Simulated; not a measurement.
# Selenium (P3_121, 3 atoms a cell): the gap under strain at three levels, part 2 of 4

Wanted: gap changes of Selenium (P3_121, 3 atoms a cell) under several strains (per length; ions relaxed at each).

A semilocal functional, HSE06 and G0W0, plane waves, PAW. Known limits of the many-body steps: not at the basis limit; no spin-orbit coupling; coarse k mesh.

So far. Step 4 (Unstrained: G0W0): The gap on the mesh goes from 1.02 eV to 1.60 eV, a correction of +0.59 eV. Between the two edge states, bare exchange in place of the xc potential would open the gap by 5.29 eV, and correlation takes back 4.72 eV. Step 5 (Unstrained: HSE06): The gap stands +0.73 eV against PBE, and the conduction bottom moves to (0.000, 0.000, 0.500).

**6. Hydrostatic +2.0 %: relaxing the ions**

This step: DFT, PBE, plane waves, PAW; PAW set soft_1.

The cell differs from the one that the last finished run ended in (a 4.366 → 4.454 Å, b 4.366 → 4.454 Å, c 4.954 → 5.053 Å).

Input file input.yaml:

```yaml
crystal:
  lattice:
    - [4.453524, 0.0, 0.0]
    - [-2.226762, 3.8568649204, 0.0]
    - [0.0, 0.0, 5.052672]
  atoms:
    - { symbol: Se, position: [0.2314655248, 0.0, 0.3333333333] }
    - { symbol: Se, position: [0.0, 0.2314655248, 0.6666666667] }
    - { symbol: Se, position: [0.7685344752, 0.7685344752, 0.0] }
kpoints:
  mp_grid: { grid: [6, 6, 4] }
hamiltonian:
  xc: pbe
  pseudopotentials: { kind: paw, paw: { folder: soft_1 } }
scf:
  occupations: { method: fermi_dirac, width: 0.02 }
relax:
  f_tol: 0.01
```

Command:

```
> dft run input.yaml --threads 3 --pin off --max-ram 92160MiB --backend cuda --events-out ev --progress --plain --runs-dir out --devices 1 --max-vram 13GiB
```

Numbers of over 12 decimals in the logs are rounded to 6 here.

What it wrote:

```text
GPUs: using 1 of 1 available (devices: 1).
[...]
GPU FFT provider: cuFFT
GPU libraries: cuBLAS 13.8.2, cuFFT 12.4.0, cuSOLVER 12.3.4
Crystal: 3 atoms, lattice volume = 86.788 Å³
Basis set: ecut = 420 eV, 1703 PW (Γ), exchange–correlation on 60×60×72 points (8 copies of the dense FFT grid, shifted against one another)
Bands: 29, of which v1, the nominal top of the filled ones, is band 24 counted from 1 (23 counted from 0)
[...]
atom   2  Se     0.00038126    -0.00066035     0.00000000
  atom   3  Se     0.00038126     0.00066035     0.00000000
  max |Σ_I F_I| component: 1.33e-17 eV/Å
--- Relaxed structure (4 steps of the walk, 4 accepted, 0 SCFs on fresh bases) ---
  F+E_penalty+E_count = -16407.26450734 eV   max|allowed force component| = 7.625e-4 eV/Å
  atoms:
    - { symbol: Se, position: [0.222667, 3.572606262962922e-19, 0.333333] }
    - { symbol: Se, position: [2.7755575615628914e-17, 0.222667, 0.666667] }
    - { symbol: Se, position: [0.777333, 0.777333, 0] }
[key lines of the parts left out:]
SCF converged after 3 iterations
Free energy (F): -16407.264507 eV
Fermi energy:    6.190045 eV
```

Run time: 7.3 s. Hardware: 1 × NVIDIA H100 80GB HBM3 (shared by 6 runs) with 3 threads of AMD EPYC 7R13 (Zen 3), shared host; peak memory 0.95 GiB.

Relaxation path:

```
step  energy less that of the first step (eV)  largest force component (eV/Å)
   1                                   0.0000                          0.5067
   2                                  -0.0312                          0.0175
   3                                  -0.0312                          0.0171
   4                                  -0.0312                          0.0008
```

Forces are held to the 6 operations that the run works with; a distortion that breaks them can't arise in this run.

The atoms that moved most (Å):

```
atom      dx      dy     dz  length
 Se1  -0.039   0.000  0.000   0.039
 Se2   0.020  -0.034  0.000   0.039
 Se3   0.020   0.034  0.000   0.039
```

Final coordinates:

```xyz
3
Lattice="4.4535 0.0000 0.0000 -2.2268 3.8569 0.0000 0.0000 0.0000 5.0527" Properties=species:S:1:pos:R:3 pbc="T T T"
Se    0.9917    0.0000    1.6842
Se   -0.4958    0.8588    3.3684
Se    1.7309    2.9981    0.0000
```

**7. Hydrostatic +2.0 %: PBE**

Input file input.yaml:

```yaml
crystal:
  lattice:
    - [4.453524, 0.0, 0.0]
    - [-2.226762, 3.8568649204, 0.0]
    - [0.0, 0.0, 5.052672]
  atoms:
    - { symbol: Se, position: [0.2226665723, 0.0, 0.3333333333] }
    - { symbol: Se, position: [0.0, 0.2226665723, 0.6666666667] }
    - { symbol: Se, position: [0.7773334277, 0.7773334277, 0.0] }
kpoints:
  mp_grid: { grid: [6, 6, 6] }
  band_path:
    path:
      - [0.0, 0.0, 0.0]
      - [0.5, 0.0, 0.0]
      - [0.33333333, 0.33333333, 0.0]
      - [0.0, 0.0, 0.5]
      - [0.5, 0.0, 0.5]
      - [0.33333333, 0.33333333, 0.5]
      - [0.349999997, 0.299999997, 0.5]
    npoints: 1
hamiltonian:
  xc: pbe
  pseudopotentials: { kind: paw, paw: { folder: soft_1 } }
scf:
  occupations: { method: fermi_dirac, width: 0.02 }
  n_extra_bands: 5
output:
  eigenvalues: true
  forces: true
  stress: true
```

What it wrote:

```text
[...]
GPUs: using 1 of 1 available (devices: 1).
[...]
GPU FFT provider: cuFFT
GPU libraries: cuBLAS 13.8.2, cuFFT 12.4.0, cuSOLVER 12.3.4
Crystal: 3 atoms, lattice volume = 86.788 Å³
Basis set: ecut = 420 eV, 1703 PW (Γ), exchange–correlation on 60×60×72 points (8 copies of the dense FFT grid, shifted against one another)
[...]
k-point 0: bands = [... 20 lower, 2.2282, 3.8555, 3.8555, 5.3778, 7.5614, 7.5614, 7.9345, 11.7139, ... 1 higher]
  k-point 1: bands = [... 20 lower, 2.2873, 3.8916, 4.0866, 5.1867, 7.3766, 7.3855, 7.6998, 12.3127, ... 1 higher]
  k-point 2: bands = [... 20 lower, 2.4208, 4.0789, 4.4820, 4.7530, 7.0661, 7.1143, 7.2897, 12.3588, ... 1 higher]
  k-point 33: bands = [... 20 lower, 1.1094, 4.7938, 5.5060, 5.5060, 6.6670, 8.3891, 8.3891, 12.4240, ... 1 higher]
[key lines of the parts left out:]
SCF converged after 7 iterations
Free energy (F): -16407.265644 eV
Fermi energy:    6.189886 eV
P = ⅓ Tr σ = 0.1669 GPa (1.669 kbar)
```

The job ended after 4.5 s (1 × NVIDIA H100 80GB HBM3 (shared by 6 runs) with 3 threads; peak memory 0.94 GiB).

This step gave:

| Quantity | Value |
| --- | --- |
| pressure | 0.1669 GPa |
| gap | 0.9624 eV |
| valence top at | L |
| conduction bottom at | H |
| least direct gap | 1.128 eV |

The gap is indirect, with the least direct gap 0.17 eV higher.

**8. Hydrostatic +2.0 %: G0W0**

This step: G0W0 on PBE, plane waves, PAW; PAW set soft_1.

input.yaml, the sections that differ from step 7:

```yaml
kpoints:
  mp_grid: { grid: [6, 6, 4] }
scf:
  occupations: { method: fixed }
gw:
  n_empty_bands: 307
  ecut_chi: 140
  qp_bands: [v2, c2]
  qp_kpoints: band_edges
  screening: { model: contour_deformation }
# crystal, hamiltonian: as in step 7
# output: removed
```

What it wrote:

```text
GPUs: using 1 of 1 available (devices: 1).
[...]
GPU FFT provider: cuFFT
GPU libraries: cuBLAS 13.8.2, cuFFT 12.4.0, cuSOLVER 12.3.4
Crystal: 3 atoms, lattice volume = 86.788 Å³
Basis set: ecut = 420 eV, 1703 PW (Γ)
Bands: 29, of which v1, the nominal top of the filled ones, is band 24 counted from 1 (23 counted from 0)
Symmetry: 6 space group operations
[...]
k-points: 24 of 144 (time reversal used)
[...]
2    26      7.0168    -9.5511    -3.6302   -13.2839  0.7428     7.1197     7.1194  root
[...]
23    23      5.5060   -17.3360     1.4061   -15.3771  0.7232     4.9443     4.9533  root
    23    24      5.5060   -17.3360     1.4061   -15.3771  0.7232     4.9443     4.9533  root
    23    25      6.6671   -11.1949    -3.4700   -14.8300  0.7351     6.8328     6.8322  root
    23    26      8.3892   -10.7045    -4.1783   -15.0846  0.7009     8.5928     8.5910  root
[key lines of the parts left out:]
SCF converged after 7 iterations
Free energy (F): -16407.264511 eV
Fermi energy:    5.704632 eV
```

The job ended after 47 s (1 × NVIDIA H100 80GB HBM3 (shared by 6 runs) with 3 threads; peak memory 1.7 GiB).

Numbers from this step:

```yaml
bands_summed: 331
rpa_eps_infinity_on_this_mesh_eigenvalues: 8.652, 8.652, 13.55
plane_waves_in_the_screening_matrix: 339
g0w0_gap_on_the_mesh: 1.655 eV
k_of_the_valence_top: 0, -0.5, -0.5
k_of_the_conduction_bottom: 0.3333, 0.3333, -0.5
starting_gap_on_the_mesh: 0.9625 eV
least_direct_g0w0_gap_on_the_computed_points: 1.879 eV
```

The gap on the mesh goes from 0.96 eV to 1.65 eV, a correction of +0.69 eV. Between the two edge states, bare exchange in place of the xc potential would open the gap by 5.35 eV, and correlation takes back 4.66 eV.

**9. Hydrostatic +2.0 %: HSE06**

This step: DFT, HSE06, plane waves, PAW; PAW set soft_1.

Input file input.yaml:

```yaml
crystal:
  lattice:
    - [4.453524, 0.0, 0.0]
    - [-2.226762, 3.8568649204, 0.0]
    - [0.0, 0.0, 5.052672]
  atoms:
    - { symbol: Se, position: [0.2226665723, 0.0, 0.3333333333] }
    - { symbol: Se, position: [0.0, 0.2226665723, 0.6666666667] }
    - { symbol: Se, position: [0.7773334277, 0.7773334277, 0.0] }
kpoints:
  mp_grid: { grid: [6, 6, 4] }
  band_path:
    path:
      - [0.0, 0.0, 0.0]
      - [0.5, 0.0, 0.0]
      - [0.33333333, 0.33333333, 0.0]
      - [0.0, 0.0, 0.5]
      - [0.5, 0.0, 0.5]
      - [0.33333333, 0.33333333, 0.5]
      - [0.349999997, 0.299999997, 0.5]
    npoints: 1
hamiltonian:
  xc: hse06
  pseudopotentials: { kind: paw, paw: { folder: soft_1 } }
scf:
  occupations: { method: fixed }
  n_extra_bands: 5
output:
  eigenvalues: true
```

What it wrote:

```text
[...]
GPUs: using 1 of 1 available (devices: 1).
[...]
GPU FFT provider: cuFFT
GPU libraries: cuBLAS 13.8.2, cuFFT 12.4.0, cuSOLVER 12.3.4
Crystal: 3 atoms, lattice volume = 86.788 Å³
Basis set: ecut = 420 eV, 1703 PW (Γ)
Bands: 29, of which v1, the nominal top of the filled ones, is band 24 counted from 1 (23 counted from 0)
Symmetry: 6 space group operations
[...]
k-points: 24 of 144 (time reversal used)
[...]
Fermi energy:    5.226609 eV
[...]
--- Band table (eV; the first three rows and the last of 24) ---
  k-point 0: bands = [... 20 lower, 1.4830, 3.0580, 3.0580, 4.7121, 7.9307, 7.9307, 8.3099, 12.0991, ... 1 higher]
  k-point 1: bands = [... 20 lower, 1.6288, 3.2156, 3.5283, 4.3010, 7.5237, 7.5430, 7.8119, 12.9906, ... 1 higher]
  k-point 2: bands = [... 20 lower, 1.7753, 3.6311, 3.6311, 3.9824, 7.2696, 7.2892, 7.2892, 12.5229, ... 1 higher]
  k-point 23: bands = [... 20 lower, 0.1793, 4.1396, 4.9749, 4.9749, 6.9462, 8.7986, 8.7986, 12.7892, ... 1 higher]
[key lines of the parts left out:]
Free energy (F): -16411.433467 eV
```

Run time: 35 s. Hardware: 1 × NVIDIA H100 80GB HBM3 (shared by 6 runs) with 3 threads; peak memory 1.3 GiB; 40 s of CPU time.

This step gave:

```yaml
gap: 1.720 eV
valence_top_at: L
conduction_bottom_at: H
least_direct_gap: 1.924 eV
```

The gap stands +0.76 eV against PBE.

**10. Hydrostatic +2.0 %: relaxing the ions**

This step: DFT, PBE, plane waves, PAW; PAW set soft_1.

Input file input.yaml:

```yaml
crystal:
  lattice:
    - [4.453524, 0.0, 0.0]
    - [-2.226762, 3.8568649204, 0.0]
    - [0.0, 0.0, 5.052672]
  atoms:
    - { symbol: Se, position: [0.2314655248, 0.0, 0.3333333333] }
    - { symbol: Se, position: [0.0, 0.2314655248, 0.6666666667] }
    - { symbol: Se, position: [0.7685344752, 0.7685344752, 0.0] }
kpoints:
  mp_grid: { grid: [6, 6, 4] }
hamiltonian:
  xc: pbe
  pseudopotentials: { kind: paw, paw: { folder: soft_1 } }
scf:
  occupations: { method: fermi_dirac, width: 0.02 }
relax:
  f_tol: 0.01
```

What it wrote:

```text
GPUs: using 1 of 1 available (devices: 1).
[...]
GPU FFT provider: cuFFT
GPU libraries: cuBLAS 13.8.2, cuFFT 12.4.0, cuSOLVER 12.3.4
Crystal: 3 atoms, lattice volume = 86.788 Å³
Basis set: ecut = 420 eV, 1703 PW (Γ), exchange–correlation on 60×60×72 points (8 copies of the dense FFT grid, shifted against one another)
Bands: 29, of which v1, the nominal top of the filled ones, is band 24 counted from 1 (23 counted from 0)
[...]
atom   2  Se     0.00038126    -0.00066035     0.00000000
  atom   3  Se     0.00038126     0.00066035     0.00000000
  max |Σ_I F_I| component: 1.33e-17 eV/Å
--- Relaxed structure (4 steps of the walk, 4 accepted, 0 SCFs on fresh bases) ---
  F+E_penalty+E_count = -16407.26450734 eV   max|allowed force component| = 7.625e-4 eV/Å
  atoms:
    - { symbol: Se, position: [0.222667, 3.572606262962922e-19, 0.333333] }
    - { symbol: Se, position: [2.7755575615628914e-17, 0.222667, 0.666667] }
    - { symbol: Se, position: [0.777333, 0.777333, 0] }
[key lines of the parts left out:]
SCF converged after 3 iterations
Free energy (F): -16407.264507 eV
Fermi energy:    6.190045 eV
```

It took 4 s on 1 × NVIDIA H100 80GB HBM3 (shared by 6 runs) with 3 threads; peak memory 0.95 GiB.

Relaxation path:

```
step  energy less that of the first step (eV)  largest force component (eV/Å)
   1                                   0.0000                          0.5067
   2                                  -0.0312                          0.0175
   3                                  -0.0312                          0.0171
   4                                  -0.0312                          0.0008
```

Forces are held to the 6 operations that the run works with; a distortion that breaks them can't arise in this run.

The atoms that moved most (Å):

```
atom      dx      dy     dz  length
 Se1  -0.039   0.000  0.000   0.039
 Se2   0.020  -0.034  0.000   0.039
 Se3   0.020   0.034  0.000   0.039
```

Final coordinates:

```cif
data_structure
_symmetry_space_group_name_H-M 'P 1'
_symmetry_Int_Tables_number 1
_cell_length_a 4.4535
_cell_length_b 4.4535
_cell_length_c 5.0527
_cell_angle_alpha 90.000
_cell_angle_beta 90.000
_cell_angle_gamma 120.000
_cell_volume 86.79
loop_
_atom_site_label
_atom_site_type_symbol
_atom_site_fract_x
_atom_site_fract_y
_atom_site_fract_z
_atom_site_occupancy
Se1 Se 0.22267 0.00000 0.33333 1
Se2 Se 0.00000 0.22267 0.66667 1
Se3 Se 0.77733 0.77733 0.00000 1
```

**11. Hydrostatic +2.0 %: PBE**

Input file input.yaml:

```yaml
crystal:
  lattice:
    - [4.453524, 0.0, 0.0]
    - [-2.226762, 3.8568649204, 0.0]
    - [0.0, 0.0, 5.052672]
  atoms:
    - { symbol: Se, position: [0.2226665723, 0.0, 0.3333333333] }
    - { symbol: Se, position: [0.0, 0.2226665723, 0.6666666667] }
    - { symbol: Se, position: [0.7773334277, 0.7773334277, 0.0] }
kpoints:
  mp_grid: { grid: [6, 6, 6] }
  band_path:
    path:
      - [0.0, 0.0, 0.0]
      - [0.5, 0.0, 0.0]
      - [0.33333333, 0.33333333, 0.0]
      - [0.0, 0.0, 0.5]
      - [0.5, 0.0, 0.5]
      - [0.33333333, 0.33333333, 0.5]
      - [0.349999997, 0.299999997, 0.5]
    npoints: 1
hamiltonian:
  xc: pbe
  pseudopotentials: { kind: paw, paw: { folder: soft_1 } }
scf:
  occupations: { method: fermi_dirac, width: 0.02 }
  n_extra_bands: 5
output:
  eigenvalues: true
  forces: true
  stress: true
```

What it wrote:

```text
[...]
GPUs: using 1 of 1 available (devices: 1).
[...]
GPU FFT provider: cuFFT
GPU libraries: cuBLAS 13.8.2, cuFFT 12.4.0, cuSOLVER 12.3.4
Crystal: 3 atoms, lattice volume = 86.788 Å³
Basis set: ecut = 420 eV, 1703 PW (Γ), exchange–correlation on 60×60×72 points (8 copies of the dense FFT grid, shifted against one another)
[...]
k-point 0: bands = [... 20 lower, 2.2282, 3.8555, 3.8555, 5.3778, 7.5614, 7.5614, 7.9345, 11.7139, ... 1 higher]
  k-point 1: bands = [... 20 lower, 2.2873, 3.8916, 4.0866, 5.1867, 7.3766, 7.3855, 7.6998, 12.3127, ... 1 higher]
  k-point 2: bands = [... 20 lower, 2.4208, 4.0789, 4.4820, 4.7530, 7.0661, 7.1143, 7.2897, 12.3588, ... 1 higher]
  k-point 33: bands = [... 20 lower, 1.1094, 4.7938, 5.5060, 5.5060, 6.6670, 8.3891, 8.3891, 12.4240, ... 1 higher]
[key lines of the parts left out:]
SCF converged after 7 iterations
Free energy (F): -16407.265644 eV
Fermi energy:    6.189886 eV
P = ⅓ Tr σ = 0.1669 GPa (1.669 kbar)
```

Run time: 4 s. Hardware: 1 × NVIDIA H100 80GB HBM3 (shared by 6 runs) with 3 threads; peak memory 0.94 GiB; 3.6 s of CPU time.

Numbers from this step:

```
pressure             : 0.1669 GPa
gap                  : 0.9624 eV
valence top at       : L
conduction bottom at : H
least direct gap     : 1.128 eV
```

The gap is 0.962 eV, as in the run before at this level.

**12. Hydrostatic +2.0 %: G0W0**

This step: G0W0 on PBE, plane waves, PAW; PAW set soft_1.

input.yaml, the sections that differ from step 11:

```yaml
kpoints:
  mp_grid: { grid: [6, 6, 4] }
scf:
  occupations: { method: fixed }
gw:
  n_empty_bands: 307
  ecut_chi: 140
  qp_bands: [v2, c2]
  qp_kpoints: band_edges
  screening: { model: contour_deformation }
# crystal, hamiltonian: as in step 11
# output: removed
```

What it wrote:

```text
GPUs: using 1 of 1 available (devices: 1).
[...]
GPU FFT provider: cuFFT
GPU libraries: cuBLAS 13.8.2, cuFFT 12.4.0, cuSOLVER 12.3.4
Crystal: 3 atoms, lattice volume = 86.788 Å³
Basis set: ecut = 420 eV, 1703 PW (Γ)
Bands: 29, of which v1, the nominal top of the filled ones, is band 24 counted from 1 (23 counted from 0)
Symmetry: 6 space group operations
[...]
k-points: 24 of 144 (time reversal used)
[...]
2    26      7.0168    -9.5511    -3.6302   -13.2839  0.7428     7.1197     7.1194  root
[...]
23    23      5.5060   -17.3360     1.4061   -15.3771  0.7232     4.9443     4.9533  root
    23    24      5.5060   -17.3360     1.4061   -15.3771  0.7232     4.9443     4.9533  root
    23    25      6.6671   -11.1949    -3.4700   -14.8300  0.7351     6.8328     6.8322  root
    23    26      8.3892   -10.7045    -4.1783   -15.0846  0.7009     8.5928     8.5910  root
[key lines of the parts left out:]
SCF converged after 7 iterations
Free energy (F): -16407.264511 eV
Fermi energy:    5.704632 eV
```

It took 60 s on 1 × NVIDIA H100 80GB HBM3 (shared by 6 runs) with 3 threads; peak memory 1.7 GiB; 1.8 min of CPU time.

This step gave:

* bands summed: 331
* RPA ε∞ on this mesh (eigenvalues): 8.652, 8.652, 13.55
* plane waves in the screening matrix: 339
* G0W0 gap on the mesh: 1.655 eV
* k of the valence top: 0, -0.5, -0.5
* k of the conduction bottom: 0.3333, 0.3333, -0.5
* starting gap on the mesh: 0.9625 eV
* least direct G0W0 gap on the computed points: 1.879 eV

Against the run with 6×6×4 mesh, 307 empty bands, screening to 140 eV, PAW set soft_1 files, the gap moves by +0.000 eV.

**13. Hydrostatic +2.0 %: HSE06**

This step: DFT, HSE06, plane waves, PAW; PAW set soft_1.

Input file input.yaml:

```yaml
crystal:
  lattice:
    - [4.453524, 0.0, 0.0]
    - [-2.226762, 3.8568649204, 0.0]
    - [0.0, 0.0, 5.052672]
  atoms:
    - { symbol: Se, position: [0.2226665723, 0.0, 0.3333333333] }
    - { symbol: Se, position: [0.0, 0.2226665723, 0.6666666667] }
    - { symbol: Se, position: [0.7773334277, 0.7773334277, 0.0] }
kpoints:
  mp_grid: { grid: [6, 6, 4] }
  band_path:
    path:
      - [0.0, 0.0, 0.0]
      - [0.5, 0.0, 0.0]
      - [0.33333333, 0.33333333, 0.0]
      - [0.0, 0.0, 0.5]
      - [0.5, 0.0, 0.5]
      - [0.33333333, 0.33333333, 0.5]
      - [0.349999997, 0.299999997, 0.5]
    npoints: 1
hamiltonian:
  xc: hse06
  pseudopotentials: { kind: paw, paw: { folder: soft_1 } }
scf:
  occupations: { method: fixed }
  n_extra_bands: 5
output:
  eigenvalues: true
```

What it wrote:

```text
[...]
GPUs: using 1 of 1 available (devices: 1).
[...]
GPU FFT provider: cuFFT
GPU libraries: cuBLAS 13.8.2, cuFFT 12.4.0, cuSOLVER 12.3.4
Crystal: 3 atoms, lattice volume = 86.788 Å³
Basis set: ecut = 420 eV, 1703 PW (Γ)
Bands: 29, of which v1, the nominal top of the filled ones, is band 24 counted from 1 (23 counted from 0)
Symmetry: 6 space group operations
[...]
k-points: 24 of 144 (time reversal used)
[...]
Fermi energy:    5.226609 eV
[...]
--- Band table (eV; the first three rows and the last of 24) ---
  k-point 0: bands = [... 20 lower, 1.4830, 3.0580, 3.0580, 4.7121, 7.9307, 7.9307, 8.3099, 12.0991, ... 1 higher]
  k-point 1: bands = [... 20 lower, 1.6288, 3.2156, 3.5283, 4.3010, 7.5237, 7.5430, 7.8119, 12.9906, ... 1 higher]
  k-point 2: bands = [... 20 lower, 1.7753, 3.6311, 3.6311, 3.9824, 7.2696, 7.2892, 7.2892, 12.5229, ... 1 higher]
  k-point 23: bands = [... 20 lower, 0.1793, 4.1396, 4.9749, 4.9749, 6.9462, 8.7986, 8.7986, 12.7892, ... 1 higher]
[key lines of the parts left out:]
Free energy (F): -16411.433467 eV
```

Elapsed: 30 s, on 1 × NVIDIA H100 80GB HBM3 (shared by 6 runs) with 3 threads; peak memory 1.3 GiB.

Numbers from this step:

| Property | Result |
| --- | --- |
| gap | 1.720 eV |
| valence top at | L |
| conduction bottom at | H |
| least direct gap | 1.924 eV |

The gap stands +0.76 eV against PBE.

(Continued in part 3 of 4.)

[Paths, hosts, dates, memory and timing lines, banners, echoed tables and standing remarks are left out of the program output.]

[Logs are printed without paths, hosts, clocks, repeated set-up lines and the standing remarks that a program may print on its own settings, such as how far it seeks lower states.]

[Runs of the session that timed out or met a known fault of the program may be left out.]

[Cells called generated may have been cut or substituted from an entry of the Crystallography Open Database or the Materials Project.]

[Hosts, paths, dates, database ids (printed as entryN), source tags and the programs' standing remarks are cut or masked in the printed files.]
